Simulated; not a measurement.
## GaN (P6_3mc): P_Ga, q = −1

One charge state (−1) of a substitutional impurity in GaN (P6_3mc), run in a cell of 72 host atoms with 1 Ga taken out and 1 P put in.

Program: an electronic-structure code. Level of theory: plane-wave PAW DFT, r2SCAN; relaxation and single points of a defect supercell at fixed charge in a uniform background. Results are calculated unless marked as measured.

**1. Starting point**

The cell holds 72 atoms: 35 Ga, 36 N and 1 P. Cell: a = 9.550 Å, b = 9.550 Å, c = 10.368 Å, α = 90.0°, β = 90.0°, γ = 120.0°. It derives from GaN (space group P6_3mc). Nearest the centre at fractional (0.444, 0.556, 0.500): P34 at 0.00 Å, N11 at 1.95 Å, N43 at 1.95 Å, N35 at 1.95 Å, N40 at 1.95 Å, Ga9 at 3.18 Å, Ga13 at 3.18 Å, Ga41 at 3.18 Å. The cell carries charge −1.

As a file:

```xyz
72
Lattice="9.5498 0.0000 0.0000 -4.7749 8.2704 0.0000 0.0000 0.0000 10.3677" Properties=species:S:1:pos:R:3 pbc="T T T"
Ga    1.5916    0.9189    2.5873
Ga    0.0000    1.8379    5.1792
N     1.5916    0.9189    4.5405
N     0.0000    1.8379    1.9486
Ga    1.5916    0.9189    7.7711
Ga    0.0000    1.8379   10.3630
N     1.5916    0.9189    9.7243
N     0.0000    1.8379    7.1324
Ga    0.0000    3.6757    2.5873
Ga   -1.5916    4.5947    5.1792
N     0.0000    3.6757    4.5405
N    -1.5916    4.5947    1.9486
Ga    0.0000    3.6757    7.7711
Ga   -1.5916    4.5947   10.3630
N     0.0000    3.6757    9.7243
N    -1.5916    4.5947    7.1324
Ga   -1.5916    6.4325    2.5873
Ga   -3.1833    7.3515    5.1792
N    -1.5916    6.4325    4.5405
N    -3.1833    7.3515    1.9486
Ga   -1.5916    6.4325    7.7711
Ga   -3.1833    7.3515   10.3630
N    -1.5916    6.4325    9.7243
N    -3.1833    7.3515    7.1324
Ga    4.7749    0.9189    2.5873
Ga    3.1833    1.8379    5.1792
N     4.7749    0.9189    4.5405
N     3.1833    1.8379    1.9486
Ga    4.7749    0.9189    7.7711
Ga    3.1833    1.8379   10.3630
N     4.7749    0.9189    9.7243
N     3.1833    1.8379    7.1324
Ga    3.1833    3.6757    2.5873
P     1.5916    4.5947    5.1792
N     3.1833    3.6757    4.5405
N     1.5916    4.5947    1.9486
Ga    3.1833    3.6757    7.7711
Ga    1.5916    4.5947   10.3630
N     3.1833    3.6757    9.7243
N     1.5916    4.5947    7.1324
Ga    1.5916    6.4325    2.5873
Ga    0.0000    7.3515    5.1792
N     1.5916    6.4325    4.5405
N     0.0000    7.3515    1.9486
Ga    1.5916    6.4325    7.7711
Ga    0.0000    7.3515   10.3630
N     1.5916    6.4325    9.7243
N     0.0000    7.3515    7.1324
Ga    7.9582    0.9189    2.5873
Ga    6.3665    1.8379    5.1792
N     7.9582    0.9189    4.5405
N     6.3665    1.8379    1.9486
Ga    7.9582    0.9189    7.7711
Ga    6.3665    1.8379   10.3630
N     7.9582    0.9189    9.7243
N     6.3665    1.8379    7.1324
Ga    6.3665    3.6757    2.5873
Ga    4.7749    4.5947    5.1792
N     6.3665    3.6757    4.5405
N     4.7749    4.5947    1.9486
Ga    6.3665    3.6757    7.7711
Ga    4.7749    4.5947   10.3630
N     6.3665    3.6757    9.7243
N     4.7749    4.5947    7.1324
Ga    4.7749    6.4325    2.5873
Ga    3.1833    7.3515    5.1792
N     4.7749    6.4325    4.5405
N     3.1833    7.3515    1.9486
Ga    4.7749    6.4325    7.7711
Ga    3.1833    7.3515   10.3630
N     4.7749    6.4325    9.7243
N     3.1833    7.3515    7.1324
```

Known beforehand: the electronic dielectric constant, (5.83, 5.83, 6.02), and the static one, (10.10, 10.10, 11.19), computed on the host (DFPT, PBEsol, on the r2SCAN cell), and a cell off the functional's own equilibrium shifts the ionic part.

The cell's shortest repeat is 9.5 Å.

Spin is on, and the cell's moment is fixed at 1 μB.

**2. Relaxing the atoms, r2SCAN**

Each atom starts 0.05 Å or so off its site in a random direction: a symmetric start keeps its symmetry, and would miss off-centre moves and Jahn–Teller distortions. Forces are taken at one point at (¼, ¼, ¼). The cell holds 1 electron more than the neutral one, with a uniform background that keeps it neutral on the whole. The electron count is odd, so at least one spin is unpaired; this run locks the moment at 1 μB.

The input, qm1_M1.relax/input.yaml:

```yaml
crystal:
  lattice:
    - [9.54981763, 0.0, 0.0]
    - [-4.77490882, 8.27038467, 0.0]
    - [0.0, 0.0, 10.36766323]
  atoms:
    - { symbol: Ga, position: [0.22222222, 0.11111111, 0.24955312] }
    - { symbol: Ga, position: [0.11111111, 0.22222222, 0.49955312] }
    - { symbol: "N", position: [0.22222222, 0.11111111, 0.43794688] }
    - { symbol: "N", position: [0.11111111, 0.22222222, 0.18794688] }
    - { symbol: Ga, position: [0.22222222, 0.11111111, 0.74955312] }
    - { symbol: Ga, position: [0.11111111, 0.22222222, 0.99955312] }
    - { symbol: "N", position: [0.22222222, 0.11111111, 0.93794688] }
    - { symbol: "N", position: [0.11111111, 0.22222222, 0.68794688] }
    - { symbol: Ga, position: [0.22222222, 0.44444444, 0.24955312] }
    - { symbol: Ga, position: [0.11111111, 0.55555556, 0.49955312] }
    - { symbol: "N", position: [0.22222222, 0.44444444, 0.43794688] }
    - { symbol: "N", position: [0.11111111, 0.55555556, 0.18794688] }
    - { symbol: Ga, position: [0.22222222, 0.44444444, 0.74955312] }
    - { symbol: Ga, position: [0.11111111, 0.55555556, 0.99955312] }
    - { symbol: "N", position: [0.22222222, 0.44444444, 0.93794688] }
    - { symbol: "N", position: [0.11111111, 0.55555556, 0.68794688] }
    - { symbol: Ga, position: [0.22222222, 0.77777778, 0.24955312] }
    - { symbol: Ga, position: [0.11111111, 0.88888889, 0.49955312] }
    - { symbol: "N", position: [0.22222222, 0.77777778, 0.43794688] }
    - { symbol: "N", position: [0.11111111, 0.88888889, 0.18794688] }
    - { symbol: Ga, position: [0.22222222, 0.77777778, 0.74955312] }
    - { symbol: Ga, position: [0.11111111, 0.88888889, 0.99955312] }
    - { symbol: "N", position: [0.22222222, 0.77777778, 0.93794688] }
    - { symbol: "N", position: [0.11111111, 0.88888889, 0.68794688] }
    - { symbol: Ga, position: [0.55555556, 0.11111111, 0.24955312] }
    - { symbol: Ga, position: [0.44444444, 0.22222222, 0.49955312] }
    - { symbol: "N", position: [0.55555556, 0.11111111, 0.43794688] }
    - { symbol: "N", position: [0.44444444, 0.22222222, 0.18794688] }
    - { symbol: Ga, position: [0.55555556, 0.11111111, 0.74955312] }
    - { symbol: Ga, position: [0.44444444, 0.22222222, 0.99955312] }
    - { symbol: "N", position: [0.55555556, 0.11111111, 0.93794688] }
    - { symbol: "N", position: [0.44444444, 0.22222222, 0.68794688] }
    - { symbol: Ga, position: [0.55555556, 0.44444444, 0.24955312] }
    - { symbol: P, position: [0.44444444, 0.55555556, 0.49955312] }
    - { symbol: "N", position: [0.55555556, 0.44444444, 0.43794688] }
    - { symbol: "N", position: [0.44444444, 0.55555556, 0.18794688] }
    - { symbol: Ga, position: [0.55555556, 0.44444444, 0.74955312] }
    - { symbol: Ga, position: [0.44444444, 0.55555556, 0.99955312] }
    - { symbol: "N", position: [0.55555556, 0.44444444, 0.93794688] }
    - { symbol: "N", position: [0.44444444, 0.55555556, 0.68794688] }
    - { symbol: Ga, position: [0.55555556, 0.77777778, 0.24955312] }
    - { symbol: Ga, position: [0.44444444, 0.88888889, 0.49955312] }
    - { symbol: "N", position: [0.55555556, 0.77777778, 0.43794688] }
    - { symbol: "N", position: [0.44444444, 0.88888889, 0.18794688] }
    - { symbol: Ga, position: [0.55555556, 0.77777778, 0.74955312] }
    - { symbol: Ga, position: [0.44444444, 0.88888889, 0.99955312] }
    - { symbol: "N", position: [0.55555556, 0.77777778, 0.93794688] }
    - { symbol: "N", position: [0.44444444, 0.88888889, 0.68794688] }
    - { symbol: Ga, position: [0.88888889, 0.11111111, 0.24955312] }
    - { symbol: Ga, position: [0.77777778, 0.22222222, 0.49955312] }
    - { symbol: "N", position: [0.88888889, 0.11111111, 0.43794688] }
    - { symbol: "N", position: [0.77777778, 0.22222222, 0.18794688] }
    - { symbol: Ga, position: [0.88888889, 0.11111111, 0.74955312] }
    - { symbol: Ga, position: [0.77777778, 0.22222222, 0.99955312] }
    - { symbol: "N", position: [0.88888889, 0.11111111, 0.93794688] }
    - { symbol: "N", position: [0.77777778, 0.22222222, 0.68794688] }
    - { symbol: Ga, position: [0.88888889, 0.44444444, 0.24955312] }
    - { symbol: Ga, position: [0.77777778, 0.55555556, 0.49955312] }
    - { symbol: "N", position: [0.88888889, 0.44444444, 0.43794688] }
    - { symbol: "N", position: [0.77777778, 0.55555556, 0.18794688] }
    - { symbol: Ga, position: [0.88888889, 0.44444444, 0.74955312] }
    - { symbol: Ga, position: [0.77777778, 0.55555556, 0.99955312] }
    - { symbol: "N", position: [0.88888889, 0.44444444, 0.93794688] }
    - { symbol: "N", position: [0.77777778, 0.55555556, 0.68794688] }
    - { symbol: Ga, position: [0.88888889, 0.77777778, 0.24955312] }
    - { symbol: Ga, position: [0.77777778, 0.88888889, 0.49955312] }
    - { symbol: "N", position: [0.88888889, 0.77777778, 0.43794688] }
    - { symbol: "N", position: [0.77777778, 0.88888889, 0.18794688] }
    - { symbol: Ga, position: [0.88888889, 0.77777778, 0.74955312] }
    - { symbol: Ga, position: [0.77777778, 0.88888889, 0.99955312] }
    - { symbol: "N", position: [0.88888889, 0.77777778, 0.93794688] }
    - { symbol: "N", position: [0.77777778, 0.88888889, 0.68794688] }
  host:
    repeats: [3, 3, 2]
    atoms:
      - { symbol: Ga, position: [0.66666667, 0.33333333, 0.49910624] }
      - { symbol: Ga, position: [0.33333333, 0.66666667, 0.99910624] }
      - { symbol: "N", position: [0.66666667, 0.33333333, 0.87589376] }
      - { symbol: "N", position: [0.33333333, 0.66666667, 0.37589376] }
total_charge: -1
basis:
  ecutwfc: 500
  xc_grid: 2
hamiltonian:
  xc: r2scan
  pseudopotentials: { kind: paw, paw: { folder: soft_1 } }
kpoints:
  mp_grid: { grid: [1, 1, 1], shift: [0.25, 0.25, 0.25] }
magnetization:
  spin_polarized: true
  initial_magnetization: 1
  spin_locking: { lock_magnetization: hard }
scf:
  occupations: { method: fixed }
  max_iter: 80
output:
  forces: true
  charged_corrections:
    epsilon: [5.83, 5.83, 6.02]
    static_epsilon: [10.1, 10.1, 11.19]
    defect_position: [0.444444, 0.555556, 0.499553]
relax:
  f_tol: 0.02
  max_steps: 80
  random_displacement: { amplitude: 0.05, seed: 3166 }
checkpoint:
  write: "../qm1_M1.relax.run"
  compress: false
  write_wavefunctions: true
  write_every: 100000
```

Launch:

```bash
> dft run input.yaml --threads 8 --pin off --max-ram 15073MiB --backend cpu --events-out ev --progress --plain --runs-dir out
```

Numbers of over 12 decimals in the logs are rounded to 6 here.

Output:

```text
[... repeated set-up lines and file paths are left out, and long positions are rounded to six places ...]
Warning: This run holds its total moment fixed (magnetization.spin_locking.lock_magnetization: hard) and mixes its density by anderson or broyden (scf.mixing.algorithm, typed or taken by auto). [...]
Engine: dft, aarch64-unknown-linux-gnu
Pseudopotentials: kind: paw
Pseudopotential: Ga, paw, valence charge 13, recommended cutoff 500 eV (meta_gga), soft_1/Ga.paw
Pseudopotential: N, paw, valence charge 5, recommended cutoff 500 eV (meta_gga), soft_1/N.paw
Pseudopotential: P, paw, valence charge 5, recommended cutoff 500 eV (meta_gga), soft_1/P.paw
Functional definition: r2SCAN
  parameter k0 = 0.174
  parameter k1 = 0.065
  parameter a1 = 4.9479
  exchange = r2scan_x(k0 = k0, k1 = k1, a1 = a1)
  correlation = r2scan_c
Crystal: 72 atoms, lattice volume = 818.845 Å³
Basis set: ecut = 500 eV, 20899 PW (Γ), exchange–correlation on 144×144×160 points (8 copies of the dense FFT grid, shifted against one another)
Bands: 393, of which v1, the nominal top of the filled ones, is band 321 counted from 1 (320 counted from 0)
Symmetry: 1 space group operations
k-points: 1
Non-local potential: Ga, projectors of the file, l = 0: 2, l = 1: 2, l = 2: 3, l = 3: 1
Non-local potential: N, projectors of the file, l = 0: 2, l = 1: 2, l = 2: 1
Non-local potential: P, projectors of the file, l = 0: 2, l = 1: 2, l = 2: 1
PAW form: soft (Blöchl's): semilocal exchange-correlation on the pseudo side does not see the compensation charge
PAW frozen core: Ga, regenerated for the run's functional (the file was generated under x = pbe(κ = 0.804, μ = 0.219515), c = pbe(β = 0.066725))
PAW frozen core: N, regenerated for the run's functional (the file was generated under x = pbe(κ = 0.804, μ = 0.219515), c = pbe(β = 0.066725))
PAW frozen core: P, regenerated for the run's functional (the file was generated under x = pbe(κ = 0.804, μ = 0.219515), c = pbe(β = 0.066725))
PAW one-centre angular grid: Ga, 590 points (default); XC on 160 Gauss nodes
PAW one-centre angular grid: N, 302 points (default); XC on 160 Gauss nodes
PAW one-centre angular grid: P, 302 points (default); XC on 160 Gauss nodes
Initial density: superposition of atomic densities (chi_scale 0.1, normalization cell, long waves kept (reshape's long-wave potential 0.27 eV rms))
Starting moments: Σ|m| = 1 μB on 72 of 72 sites
Initial wavefunctions: pseudopotential atomic-orbital guess
Functional: x = r2scan, c = r2scan; τ floored in thin density (d = 2e-4 eV/Å³)
SCF iter   1: F=—  HF=-147318.956463 eV  |F-HF|=—  |Δ(HF+E_count)|=         —  Δρ=5.72e-2 (↑5.57e-2 ↓5.72e-2)  dr2=1.06e2  dr2_τ=2.63e0  dr2_m=2.32e-2  M=1.000 μB ∫|m|=1.034 μB  β_m=1.20  ethr=3.10e-3  ⟨swp⟩=5.0  Hψ=2073  notcnv=0  defer=136
preconditioner: auto → Resta (q_TF=auto, 2.619 Å⁻¹)  ε∞=4.4  [insulator: Δε(μ)=0.052 eV  Ē_g=17.750 eV  n_scr=236 (ndim 8)  ℏωp=32.9 eV  f_vac=0.000  ε∞_Penn≈4.4]
spin=Collinear: Resta preconditioning applied to the charge; magnetization (m = ρ↑ − ρ↓) channel mixes plain (no charge-response kernel on spin).
SCF iter   2: F=—  HF=-147302.929362 eV  |F-HF|=—  |Δ(HF+E_count)|=    1.60e1  Δρ=3.56e-2 (↑3.56e-2 ↓3.52e-2)  dr2=3.21e1  dr2_τ=1.56e-1  dr2_m=1.12e-2  M=1.000 μB ∫|m|=1.087 μB  β_m=1.20  ethr=3.10e-3  ⟨swp⟩=2.0  Hψ=1492  notcnv=0  defer=139  κ⁻¹=1.0e0(r=1)
SCF iter   3: F=—  HF=-147300.259455 eV  |F-HF|=—  |Δ(HF+E_count)|=    2.67e0  Δρ=1.84e-2 (↑1.80e-2 ↓1.84e-2)  dr2=6.18e0  dr2_τ=3.65e-2  dr2_m=8.95e-3  M=1.000 μB ∫|m|=1.137 μB  β_m=1.20  ethr=3.10e-3  ⟨swp⟩=3.0  Hψ=1617  notcnv=0  defer=141  κ⁻¹=8.5e-2(r=2)
SCF iter   4: F=—  HF=-147300.369081 eV  |F-HF|=—  |Δ(HF+E_count)|=   1.10e-1  Δρ=9.99e-3 (↑9.99e-3 ↓9.69e-3)  dr2=1.78e0  dr2_τ=1.63e-2  dr2_m=2.58e-3  M=1.000 μB ∫|m|=1.136 μB  β_m=1.20  ethr=9.64e-4  ⟨swp⟩=3.5  Hψ=860  notcnv=0  defer=141  κ⁻¹=8.8e-3(r=3)
SCF iter   5: F=—  HF=-147300.276049 eV  |F-HF|=—  |Δ(HF+E_count)|=   9.30e-2  Δρ=2.09e-3 (↑2.06e-3 ↓2.09e-3)  dr2=1.17e-1  dr2_τ=1.27e-3  dr2_m=3.60e-3  M=1.000 μB ∫|m|=1.165 μB  β_m=1.20  ethr=2.78e-4  ⟨swp⟩=3.0  Hψ=984  notcnv=0  defer=141  κ⁻¹=1.5e-3(r=4)
SCF iter   6: F=—  HF=-147300.316480 eV  |F-HF|=—  |Δ(HF+E_count)|=   4.04e-2  Δρ=1.75e-3 (↑1.70e-3 ↓1.75e-3)  dr2=4.93e-2  dr2_τ=3.68e-4  dr2_m=8.37e-4  M=1.000 μB ∫|m|=1.166 μB  β_m=1.20  ethr=1.83e-5  ⟨swp⟩=3.5  Hψ=1405  notcnv=0  defer=141  κ⁻¹=3.9e-4(r=5)
SCF iter   7: F=—  HF=-147300.339934 eV  |F-HF|=—  |Δ(HF+E_count)|=   2.35e-2  Δρ=1.20e-3 (↑1.20e-3 ↓1.11e-3)  dr2=2.19e-2  dr2_τ=1.22e-4  dr2_m=2.24e-4  M=1.000 μB ∫|m|=1.183 μB  β_m=1.20  ethr=7.70e-6  ⟨swp⟩=4.0  Hψ=1306  notcnv=0  defer=141  κ⁻¹=1.2e-4(r=6)
SCF iter   8: F=—  HF=-147300.352038 eV  |F-HF|=—  |Δ(HF+E_count)|=   1.21e-2  Δρ=5.08e-4 (↑4.52e-4 ↓5.08e-4)  dr2=3.82e-3  dr2_τ=3.32e-5  dr2_m=2.35e-4  M=1.000 μB ∫|m|=1.227 μB  β_m=1.20  ethr=3.42e-6  ⟨swp⟩=4.5  Hψ=1412  notcnv=0  defer=141  κ⁻¹=3.2e-5(r=7)
SCF iter   9: F=—  HF=-147300.354261 eV  |F-HF|=—  |Δ(HF+E_count)|=   2.22e-3  Δρ=2.07e-4 (↑2.07e-4 ↓1.83e-4)  dr2=8.60e-4  dr2_τ=7.95e-6  dr2_m=7.29e-5  M=1.000 μB ∫|m|=1.251 μB  β_m=1.20  ethr=5.96e-7  ⟨swp⟩=3.0  Hψ=1435  notcnv=0  defer=141  κ⁻¹=1.3e-5(r=8)
[...]
relax step  19: F+E_penalty+E_count = -147303.55041244 eV  Δ(F+E_penalty+E_count) = -2.737e-4 eV  max|allowed force component| = 8.951e-3 eV/Å  Δτ_max = 0.0039 Å  (8 SCF iters, accepted)
NSCF: frozen V_eff on 1 k-points
the band table was solved once a step of the walk had ended and its energy, with any forces and stress, was formed, with the checks that follow a solve (3010 applications of the Hamiltonian). They found nothing against the state; [...]
iter 1 solved again at ethr=1.01e-12 eV; its pass at ethr=3.10e-3 eV (dr2=6.49e-9 eV) is discarded
SCF iter   1: F=—  HF=-147303.550412 eV  |F-HF|=—  |Δ(HF+E_count)|=         —  Δρ=6.01e-7 (↑6.01e-7 ↓5.68e-7)  dr2=6.48e-9  dr2_τ=6.66e-11  dr2_m=9.38e-11  M=1.000 μB ∫|m|=1.189 μB  β_m=1.20  ethr=1.01e-12  ⟨swp⟩=2.0  Hψ=2821  notcnv=0
SCF iter   2: F=-147303.550412 eV  HF=-147303.550412 eV  |F-HF|=1.11e-8  |Δ(HF+E_count)|=   1.06e-8  Δρ=4.53e-7 (↑4.43e-7 ↓4.53e-7)  dr2=3.67e-9  dr2_τ=2.98e-11  dr2_m=3.82e-12  M=1.000 μB ∫|m|=1.189 μB  ethr=1.01e-12  ⟨swp⟩=2.0  Hψ=1435  notcnv=0
SCF 20 converged in 2 iterations: F = -147303.550412 eV  dr2 = 3.67e-9
NSCF: frozen V_eff on 1 k-points
the band table was solved once a step of the walk had ended and its energy, with any forces and stress, was formed, with the checks that follow a solve (2239 applications of the Hamiltonian). They found nothing against the state; [...]
SCF converged after 2 iterations
Stability not checked: this state was not tested for a lower state beside it, because the mixer in use, unlike msr1, does not test its closes by its own steps (another_mixer; see scf.mixing.algorithm and scf.lower_state_search)
Magnetization: 1.0000 μB (321.0000 up, 320.0000 down)
Absolute magnetization: 1.1927 μB (∫|ρ↑−ρ↓|, with the PAW one-centre terms)
Spin contamination: 0.0104 ħ² per cell (⟨S²⟩ above its minimum at these occupations)
Per-site moments (μB) at R_I (Å): [(8.766650122932833e-6, 0.795885), (-0.000882592, 0.776400), (0.00164557, 0.797144), [... 69 left out ...]
Free energy (F): -147303.550412 eV
Harris-Foulkes:  -147303.550412 eV  (|F-HF|=1.11e-8)
Internal energy: -147303.550412 eV  (E = F + TS)
E sigma→0 (E₀):  -147303.550412 eV
Fermi energy:    11.797351 (↑ 11.797351, ↓ 10.765066) eV
--- Per-component energies (eV) ---
  E_band       = -527.750862
  E_kinetic    = 8638.087467
  E_local      = -50884.132887  (includes V_loc(G=0)·N_el)
  E_nonlocal   = -1786.013264
  E_hartree    = 32076.612647
  E_xc         = -4195.177730
  E_vxc        = -5068.773558  (∫ρ·V_xc dr)
  E_paw        = -75648.191575  (= ΣΔE_a)
  E_vpaw       = -15856.321990  (= ΣTr[D̂ρ^β])
  E_aug_tail   = 0.000907  (compensation charges beyond the density's cutoff)
  E_vtau       = 276.176783  (kinetic-family band-sum trace: ∫τ·v_τ [+ j·A + Jᵃ·Aᵃ] dr)
  E_ewald      = -55480.723516
  E_core_change = -24.012462  (= ΣΔE_core)
  E_smearing   = -0.000000  (= −TS)
  E_closure    = 0.000000  (closes the sum)
  E_deformation_potential = -18.021762  (in the stress; not in F)
  Σ components = -147303.550412   (vs F -147303.550412, Δ=0.00e0)
--- Forces (eV/Å), atoms counted from 1 ---
  atom   1  Ga    -0.00027238    -0.00183618     0.00085397
  atom   2  Ga     0.00136870    -0.00468323    -0.00022457
  [... 6 atoms left out ...]
  atom   9  Ga     0.00027765     0.00045142     0.00200977
  [... 1 atom left out ...]
  atom  11  N      0.00304085     0.00114732    -0.00893457
  [... 1 atom left out ...]
  atom  13  Ga    -0.00440614    -0.00194103     0.00373049
  [... 19 atoms left out ...]
  atom  33  Ga    -0.00257248     0.00011498    -0.00008633
  atom  34  P     -0.00665133     0.00008520    -0.00181861
  atom  35  N      0.00252372    -0.00584521    -0.00729439
  [... 4 atoms left out ...]
  atom  40  N      0.00501806     0.00321375     0.00233542
  atom  41  Ga    -0.00212435    -0.00132521     0.00078872
  [... 1 atom left out ...]
  atom  43  N     -0.00225708     0.00343442    -0.00390696
  [... 1 atom left out ...]
  atom  45  Ga     0.00300732     0.00246203     0.00416409
  [... 27 atoms left out ...]
  max |Σ_I F_I| component: 1.09e-3 eV/Å
--- Charged-cell corrections in eV (Makov–Payne, q = -1.000 e, ε = [10.100, 10.100, 11.190]) ---
  F (periodic)     = -147303.550412  (uncorrected; the corrections below are reported, never added to it)
  E_corr1          = +0.209877  (monopole, q²α_M/2ε̄L, of the cell on which ε is isotropic)
  F Makov-Payne    = -147303.340535  (F + E_corr1; no measured alignment; for a localised charge, not one spread in a band: unchecked)
  no potential alignment in this run, which stands beside a crystal: run the host's input off dft write-host-input, and read the two finished runs by dft place-levels (neither reads a slab, a wire or a sheet, whose cell leaves a vacuum)
--- Band table (eV) ---
  k-point 0 ↑: bands = ["-7.6158", "-7.1759", "-7.0432", "-6.9486", [... 385 left out ...] "18.6066", "18.6825", "18.7340", "18.8153"]
  k-point 0 ↓: bands = ["-7.5029", "-7.1633", "-7.0347", "-6.9426", [... 385 left out ...] "18.6169", "18.7126", "18.7738", "18.8354"]
--- Relaxed structure (19 steps of the walk, 18 accepted, 0 SCFs on fresh bases) ---
  F+E_penalty+E_count = -147303.55041244 eV   max|allowed force component| = 8.951e-3 eV/Å
  atoms:
    - { symbol: Ga, position: [0.220632, 0.110077, 0.249596] }
    - { symbol: Ga, position: [0.111438, 0.226482, 0.497463] }
    [... 6 atoms left out ...]
    - { symbol: Ga, position: [0.220892, 0.443391, 0.245226] }
    [... 1 atom left out ...]
    - { symbol: N, position: [0.204546, 0.435915, 0.427232] }
    [... 1 atom left out ...]
    - { symbol: Ga, position: [0.216077, 0.441072, 0.754165] }
    [... 19 atoms left out ...]
    - { symbol: Ga, position: [0.551987, 0.445846, 0.236957] }
    - { symbol: P, position: [0.496482, 0.580992, 0.506971] }
    - { symbol: N, position: [0.556823, 0.453140, 0.426246] }
    [... 4 atoms left out ...]
    - { symbol: N, position: [0.440798, 0.553225, 0.763941] }
    - { symbol: Ga, position: [0.551233, 0.771182, 0.236890] }
    [... 1 atom left out ...]
    - { symbol: N, position: [0.554579, 0.768742, 0.426150] }
    [... 1 atom left out ...]
    - { symbol: Ga, position: [0.557140, 0.779208, 0.755965] }
    [... 27 atoms left out ...]
```

Wall time 10 min (8 threads of Arm Neoverse V2, shared host); peak memory 5 GiB; 79 min of CPU time.

(Part 1 of 2 ends here.)

[Logs are printed without paths, hosts, clocks, repeated set-up lines and the standing remarks that a program may print on its own settings, such as how far it seeks lower states.]

[Hosts, paths, dates, database ids (printed as entryN), source tags and the programs' standing remarks are cut or masked in the printed files.]

[A defect's name tells the site on which it was built; relaxed atoms can leave that site.]

[For some hosts the program warned that the k-mesh of the response run may be too coarse for force constants and the static dielectric constant; such warnings are not shown here.]
